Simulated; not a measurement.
# Charge state 0 of Sb_O in BaZrO3 (I4/mcm), part 2 of 3

Wanted: the geometry of Sb_O at charge 0 in BaZrO3 (I4/mcm), and the states that it brings. We take a cell of 80 host atoms with 1 O taken out and 1 Sb put in.

Plane-wave PAW DFT, PBEsol; relaxation and single points of a defect supercell.

So far: The structure; Relaxing the atoms, PBEsol.

## 3. Single point on the relaxed structure

Level of this step: plane-wave PAW DFT, PBEsol; single point of a neutral defect supercell on the structure relaxed with PBEsol.

This run also reports how far each state near the gap is spread, and the spin density at the nuclei.

Contents of q0_M1.point/input.yaml:

```yaml
crystal:
  checkpoint: "../q0_M1.relax.run"
  host: checkpoint
basis:
  ecutwfc: 420
  xc_grid: 2
hamiltonian:
  xc: pbesol
kpoints:
  mp_grid: { grid: [1, 1, 1] }
magnetization:
  spin_polarized: true
  initial_magnetization: 1
  spin_locking: { lock_magnetization: hard }
scf:
  occupations: { method: fixed }
  max_iter: 100
output:
  forces: true
  eigenvalues: true
  charged_corrections:
    epsilon: [4.93, 4.93, 4.98]
    static_epsilon: [57.05, 57.05, 52.85]
    defect_position: [0.619684, 0.369684, 0.489367]
  eigenstates: { localisation: true }
  populations: true
  efg: {}
  band_densities: [{ bands: [v1, v1] }, { bands: [c1, c1] }]
  write_density: true
  write_potential: true
  volumetric_format: npy
checkpoint:
  read: "../q0_M1.relax.run"
  write: "../q0_M1.point.run"
  compress: false
  write_wavefunctions: false
  write_every: 100000
```

The run is started by

```console
$ dft run input.yaml --threads 4 --pin off --max-ram 6594MiB --backend cpu --events-out ev --progress --plain --runs-dir out
```

Numbers of over 12 decimals in the logs are rounded to 6 here.

Log:

```text
[...]
crystal.checkpoint: the structure is that of <dir>, a `relax` run, at its step 11: its result, under pbesol at a charge of 0 e; 80 atoms read, 0 with a starting moment; crystal.structure_sha256 for this input is
Zr, Sb, Ba: output.efg is read without spin–orbit coupling, which moves field gradients at and beside such atoms by some per cent and up to a factor of two; PAW files take it under magnetization.noncollinear and magnetization.spin_orbit
[...]
Crystal: 80 atoms, lattice volume = 1165.748 Å³
Basis set: ecut = 420 eV, 22805 PW (Γ), exchange–correlation on 160×160×160 points (8 copies of the dense FFT grid, shifted against one another)
Bands: 405, of which v1, the nominal top of the filled ones, is band 325 counted from 1 (324 counted from 0)
Symmetry: 1 space group operations
[...]
k-points: 1
[...]
Stability of the state it starts from, as read at its close in the collinear treatment: not read negative (Ritz values of 1 − χ₀K, real part plus size of imaginary part, from 1.1 to 1.4, by its mixing steps under no symmetry); [...]
Starting moments: Σ|m| = 1 μB on 80 of 80 sites; this step starts from the density that it was given
[...]
SCF iter   1: F=—  HF=-192765.138352 eV  |F-HF|=—  |Δ(HF+E_count)|=         —  Δρ=4.87e-7 (↑4.74e-7 ↓4.87e-7)  dr2=8.31e-9  dr2_m=8.88e-11  M=1.000 μB ∫|m|=1.099 μB  β_m=0.30  ethr=4.05e-12  ⟨swp⟩=4.0  Hψ=1980  notcnv=0
[...]
SCF iter   2: F=-192765.138352 eV  HF=-192765.138352 eV  |F-HF|=2.85e-9  |Δ(HF+E_count)|=   2.01e-9  Δρ=3.68e-7 (↑3.60e-7 ↓3.68e-7)  dr2=5.12e-9  dr2_m=5.00e-11  M=1.000 μB ∫|m|=1.099 μB  ethr=1.28e-12  ⟨swp⟩=6.0  Hψ=4063  notcnv=0
SCF 1 converged in 2 iterations: F = -192765.138352 eV  dr2 = 5.12e-9
[...]
SCF converged after 2 iterations
[...]
Magnetization: 1.0000 μB (325.0000 up, 324.0000 down)
Absolute magnetization: 1.1041 μB (∫|ρ↑−ρ↓|, with the PAW one-centre terms)
[...]
Per-site moments (μB) at R_I (Å): [(0.015324, 1.103700), (0.000229918, 1.105873), (-8.777512739888326e-5, 0.854236), [... 77 left out ...]
Free energy (F): -192765.138352 eV
[...]
Internal energy: -192765.138352 eV  (E = F + TS)
E sigma→0 (E₀):  -192765.138352 eV
Fermi energy:    11.984670 (↑ 11.832953, ↓ 11.984670) eV
[...]
--- Forces (eV/Å), atoms counted from 1 ---
  atom   1  Ba     0.00168284     0.00143790     0.00451315
  atom   2  Ba     0.00127945    -0.00004927    -0.00074144
  [... 39 atoms left out ...]
  atom  42  Ba     0.00122241     0.00216547    -0.00569250
  [... 4 atoms left out ...]
  atom  47  Sb     0.00238337    -0.00269482     0.00209331
  [... 4 atoms left out ...]
  atom  52  Ba     0.00025155    -0.00037320    -0.00558117
  [... 1 atom left out ...]
  atom  54  Zr    -0.00767127     0.00349627     0.00227560
  atom  55  O     -0.00023400     0.00031246    -0.00329393
  [... 3 atoms left out ...]
  atom  59  O      0.00106840    -0.00022587     0.00033951
  [... 11 atoms left out ...]
  atom  71  Ba    -0.00091487    -0.00038216     0.00465974
  [... 1 atom left out ...]
  atom  73  Zr    -0.00017407     0.00937521    -0.00227178
  [... 6 atoms left out ...]
  atom  80  O     -0.00202795    -0.00085551     0.00077059
  max |Σ_I F_I| component: 9.57e-6 eV/Å
--- PAW observables at the nuclei: V_zz in 10²¹ V/m², potentials from the cell's mean, atoms counted from 1 ---
  atom   1  Ba V_zz =    -6.526337   η = 0.6473   by run symmetry: allowed
            electrostatic potential = -9628.082320 V   contact ρ = 2062637.600222 e/Å³   contact ρ_s (e/Å³): all electrons +0.750736, valence +0.719516
  [... 80 lines on atoms farther from the defect left out ...]
  atom  42  Ba V_zz =    -6.540975   η = 0.6505   by run symmetry: allowed
[...]
atom  47  Sb V_zz =   +66.547660   η = 0.1782   by run symmetry: allowed
[...]
atom  52  Ba V_zz =    +4.947768   η = 0.9061   by run symmetry: allowed
[...]
atom  54  Zr V_zz =    +7.598825   η = 0.7487   by run symmetry: allowed
[...]
atom  55  O  V_zz =    -1.208673   η = 0.9484   by run symmetry: allowed
[...]
atom  59  O  V_zz =    -0.443624   η = 0.1642   by run symmetry: allowed
[...]
atom  71  Ba V_zz =    +4.951748   η = 0.8897   by run symmetry: allowed
[...]
atom  73  Zr V_zz =    +7.682219   η = 0.7465   by run symmetry: allowed
[...]
atom  80  O  V_zz =    -0.435549   η = 0.1473   by run symmetry: allowed
[...]
--- Band table (eV) ---
[...]
--- Löwdin populations: 80 sites ---
  site symbol       q [e]    m [muB]
     0     Ba      8.1946     0.0112
     1     Ba      8.1881    -0.0000
  [... 39 atoms left out ...]
    41     Ba      8.1949     0.0111
  [... 4 atoms left out ...]
    46     Sb     15.6570     0.6885
  [... 4 atoms left out ...]
    51     Ba      8.1999     0.0099
  [... 1 atom left out ...]
    53     Zr     10.9948     0.0017
    54      O      6.8377    -0.0005
  [... 3 atoms left out ...]
    58      O      6.8415     0.0504
  [... 11 atoms left out ...]
    70     Ba      8.1999     0.0098
  [... 1 atom left out ...]
    72     Zr     10.9950     0.0015
  [... 6 atoms left out ...]
    79      O      6.8415     0.0505
  spilling = 0.009954 (of n_electrons = 649.000000)
--- Band densities, each state counted as filled ---
  window                                       electrons  max residual (eV)  cut levels
  bands: [v1, v1]                    1.000000 + 1.000000             1.0e-5           0
  bands: [c1, c1]                    1.000000 + 1.000000             2.4e-5           0
```

Run time: 28 s. Hardware: 4 threads of Arm Neoverse V2, shared host; peak memory 2.7 GiB; 1.8 min of CPU time.

States next to the filling edge at the first k-point, on the run's own zero (eigenstates.tsv). The participation number counts the atoms that a state is spread over, of 80; bands count from 0.

| spin | band | energy (eV) | occupation | participation | largest share on | share |
| --- | --- | --- | --- | --- | --- | --- |
| down | 318 | 9.845 | 1.00 | 12.6 | O67 | 0.16 |
| down | 319 | 9.884 | 1.00 | 26.0 | O7 | 0.07 |
| down | 320 | 9.887 | 1.00 | 32.9 | O80 | 0.05 |
| down | 321 | 9.938 | 1.00 | 31.6 | O80 | 0.05 |
| down | 322 | 11.555 | 1.00 | 5.4 | Sb47 | 0.39 |
| down | 323 | 11.985 | 1.00 | 3.7 | Sb47 | 0.50 |
| down | 324 | 12.420 | 0.00 | 3.9 | Sb47 | 0.49 |
| down | 325 | 13.168 | 0.00 | 24.9 | Zr3 | 0.07 |
| down | 326 | 13.258 | 0.00 | 20.5 | Zr3 | 0.08 |
| down | 327 | 13.278 | 0.00 | 42.2 | Zr3 | 0.04 |
| down | 328 | 13.536 | 0.00 | 33.7 | Zr53 | 0.04 |
| up | 319 | 9.880 | 1.00 | 25.0 | O7 | 0.07 |
| up | 320 | 9.881 | 1.00 | 32.2 | O80 | 0.05 |
| up | 321 | 9.930 | 1.00 | 32.6 | O80 | 0.05 |
| up | 322 | 11.422 | 1.00 | 5.5 | Sb47 | 0.39 |
| up | 323 | 11.783 | 1.00 | 3.8 | Sb47 | 0.49 |
| up | 324 | 11.833 | 1.00 | 3.7 | Sb47 | 0.50 |
| up | 325 | 13.167 | 0.00 | 24.9 | Zr3 | 0.07 |
| up | 326 | 13.257 | 0.00 | 20.6 | Zr3 | 0.08 |
| up | 327 | 13.276 | 0.00 | 42.2 | Zr3 | 0.04 |
| up | 328 | 13.536 | 0.00 | 33.7 | Zr53 | 0.04 |
| up | 329 | 13.609 | 0.00 | 22.5 | Zr13 | 0.08 |

Under PBEsol at the zone centre alone, the highest filled state is spin down, spread over 4 of 80 atoms, and the lowest empty one, 0.44 eV above it, is spin down, spread over 4 of 80 atoms.

Valence electrons by atom (Löwdin), nearest atoms first, with the excess over far atoms of the same element, which can also hold differences between inequivalent host sites (the log counts sites from 0):

| atom | distance from the centre (Å) | electrons | excess |
| --- | --- | --- | --- |
| Sb47 | 0.10 | 15.657 | - |
| Zr54 | 2.58 | 10.995 | 0.167 |
| Zr73 | 2.59 | 10.995 | 0.167 |
| O59 | 3.00 | 6.841 | -0.025 |
| O80 | 3.00 | 6.842 | -0.025 |
| Ba42 | 3.14 | 8.195 | 0.005 |
| Ba71 | 3.14 | 8.200 | 0.010 |
| Ba1 | 3.15 | 8.195 | 0.005 |

The largest moments in the atoms' spheres: Sb47 0.24, O80 0.05, O59 0.05, O50 0.03, O9 0.03, O8 0.02 μB.

Isotropic hyperfine couplings from the contact spin densities (Fermi contact term with core polarisation, no dipolar part), the largest:

| atom | isotope | distance from the centre (Å) | contact spin density (e/Å³) | A (MHz) |
| --- | --- | --- | --- | --- |
| Sb47 | 121Sb | 0.10 | -0.550 | -87.8 |
| Ba1 | 137Ba | 3.15 | 0.751 | 55.6 |
| Ba42 | 137Ba | 3.14 | 0.736 | 54.6 |
| Ba52 | 137Ba | 3.15 | 0.597 | 44.2 |
| Ba71 | 137Ba | 3.14 | 0.592 | 43.9 |
| O80 | 17O | 3.00 | 0.202 | -18.1 |
| O59 | 17O | 3.00 | 0.201 | -18.1 |
| Zr54 | 91Zr | 2.58 | -0.131 | 8.1 |
| Zr73 | 91Zr | 2.59 | -0.131 | 8.1 |
| O9 | 17O | 3.27 | 0.0798 | -7.2 |

Spin density in the ab plane at fractional z = 0.476, through the centre, with atoms of O and Zr and Sb within 0.45 Å of it.

Ten even steps from '0' (-0.46 × 1e-2 e/Å³) to '9' (3.34 × 1e-2 e/Å³), each cell a mean:
```
111111111111111111111111111111111
111111111111111111111111111111111
111111111111111111111111111111111
111111111111111111111111111111111
111111111111111111111111111111111
111111111111111111111111111111111
111111111111111111111111111111111
111111111111111111111111111111111
111111111111111111100111111111111
111111111111110011111111111111111
111111111111100101111111111111111
111111111111101010000001111111111
111111111111110100000000011111111
111111111111111000000000001111111
111111111110111000027300001111111
111111111111111000049300001100111
111111111111111000000000001111111
111111111111111100000000001111111
111111111111111110000000100011111
111111111111111111111111010011111
111111111111111111111111100011111
111111111111111111110011111111111
111111111111111111111111111111111
111111111111111111111111111111111
```
Columns run along a (11.8 Å), rows up along b (11.8 Å). Atoms in or near the plane, at fractional coordinates: O at (0.11, 0.36), Zr at (0.00, 0.00), Zr at (0.25, 0.25), O at (0.35, 0.40), O at (0.13, 0.12), O at (0.40, 0.15), O at (0.11, 0.86), Zr at (0.00, 0.49), Zr at (0.25, 0.75), O at (0.37, 0.88), O at (0.12, 0.63), Sb at (0.61, 0.36), Zr at (0.50, 0.00), Zr at (0.78, 0.22) and more.

Valence density in the ab plane at fractional z = 0.476, through the centre, with atoms of O and Zr and Sb within 0.45 Å of it. It is the smooth field of the valence electrons, not physical close to the nuclei.

Values in units of 1e0 e/Å³, 13 rows by 16 columns, each cell a mean:
```
2.7 0.7 0.3 0.1 0.1 0.4 0.6 2.4 2.5 0.6 0.3 0.1 0.1 0.2 0.5 2.6
0.5 3.7 3.1 0.3 0.4 3.3 2.5 0.3 0.5 3.6 3.0 0.3 0.3 2.7 2.7 0.4
0.2 1.1 1.2 1.9 1.5 0.9 0.6 0.1 0.2 1.1 1.2 1.6 1.3 1.2 1.0 0.1
0.1 0.2 0.7 3.2 2.6 0.3 0.1 0.0 0.2 0.5 0.8 3.4 2.7 0.3 0.1 0.0
0.3 2.7 1.9 0.5 0.4 0.4 0.3 0.2 1.0 4.2 1.3 0.6 0.7 1.8 0.8 0.1
0.8 1.9 1.2 0.1 0.1 0.2 1.1 2.4 1.1 0.9 0.3 0.1 0.4 2.7 1.3 0.7
2.9 0.4 0.1 0.0 0.1 0.3 1.6 3.4 1.4 0.3 0.2 0.1 0.1 0.2 0.6 3.4
1.2 1.8 1.4 0.2 0.8 3.5 1.1 0.4 0.6 3.1 2.6 0.3 0.1 0.3 0.8 1.4
0.3 3.1 2.7 0.6 0.9 1.9 0.5 0.1 0.6 6.9 5.4 0.5 0.2 1.5 4.1 0.7
0.1 0.2 0.6 3.1 2.9 0.4 0.1 0.1 0.2 0.4 0.5 1.2 2.3 1.0 0.7 0.2
0.1 0.6 0.8 1.7 1.5 1.0 1.3 0.2 0.1 0.2 0.4 1.8 3.5 1.3 0.2 0.1
0.3 2.8 3.1 0.3 0.2 1.6 2.8 0.5 0.2 1.3 3.7 0.8 0.4 0.4 0.4 0.2
2.1 0.7 0.4 0.1 0.1 0.2 0.4 2.3 2.4 0.9 1.5 0.3 0.1 0.1 0.4 2.1
```
Columns run along a (11.8 Å), rows up along b (11.8 Å). Atoms in or near the plane, at fractional coordinates: O at (0.11, 0.36), Zr at (0.00, 0.00), Zr at (0.25, 0.25), O at (0.35, 0.40), O at (0.13, 0.12), O at (0.40, 0.15), O at (0.11, 0.86), Zr at (0.00, 0.49), Zr at (0.25, 0.75), O at (0.37, 0.88), O at (0.12, 0.63), Sb at (0.61, 0.36), Zr at (0.50, 0.00), Zr at (0.78, 0.22) and more.

Electrostatic potential energy in the ab plane at fractional z = 0.476, through the centre, with atoms of O and Zr and Sb within 0.45 Å of it. With pseudopotentials it is smooth inside the atoms' cores, unlike the true potential.

Values in eV, 13 rows by 16 columns, each cell a mean:
```
-37   2  13  14  14  12   4 -32 -34   3  14  15  15  14   4 -36
  7 -21 -15  12  12 -18 -11   9   8 -20 -14  13  13 -12 -12   7
 14   4  -2 -22 -16   3  10  15  15   5  -1 -19 -12   1   6  14
 14  14  -1 -46 -37   6  14  14  15  11  -3 -49 -38   6  14  14
 14 -11  -5   3   5  12  12  11   5 -25   1  -1   2  -4   9  14
  0  -5   4  15  14  12  -8 -33  -6   6  14  15  12 -13   0  -3
-42   5  15  15  14  11 -18 -49 -15  10  13  15  15  14  -1 -49
-10  -4   2  15   8 -19   2   4   3  -9  -7  10  15  14   3 -14
 13 -15 -12   3   0  -5  12  15   4 -12 -12   5  12  -1 -25   9
 15  14   2 -44 -42   3  15  15  13   7   5 -10 -31  -5   8  15
 15  11   3 -19 -18   2   2  15  15  15  11 -21 -49 -13  12  14
 11 -14 -16  12  13  -1 -14   9  10   2 -21   5   3  10  13  11
-27   4  12  14  14  14   6 -31 -32   1   0  14  14  14   6 -27
```
Columns run along a (11.8 Å; values clipped at the 3rd and 97th percentile), rows up along b (11.8 Å). Atoms in or near the plane, at fractional coordinates: O at (0.11, 0.36), Zr at (0.00, 0.00), Zr at (0.25, 0.25), O at (0.35, 0.40), O at (0.13, 0.12), O at (0.40, 0.15), O at (0.11, 0.86), Zr at (0.00, 0.49), Zr at (0.25, 0.75), O at (0.37, 0.88), O at (0.12, 0.63), Sb at (0.61, 0.36), Zr at (0.50, 0.00), Zr at (0.78, 0.22) and more.

(Continued in part 3 of 3.)

[Logs are printed without paths, hosts, clocks, repeated set-up lines and the standing remarks that a program may print on its own settings, such as how far it seeks lower states.]

[Hosts, paths, dates, database ids (printed as entryN), source tags and the programs' standing remarks are cut or masked in the printed files.]

[A defect's name tells the site on which it was built; relaxed atoms can leave that site.]

[For some hosts the program warned that the k-mesh of the response run may be too coarse for force constants and the static dielectric constant; such warnings are not shown here.]
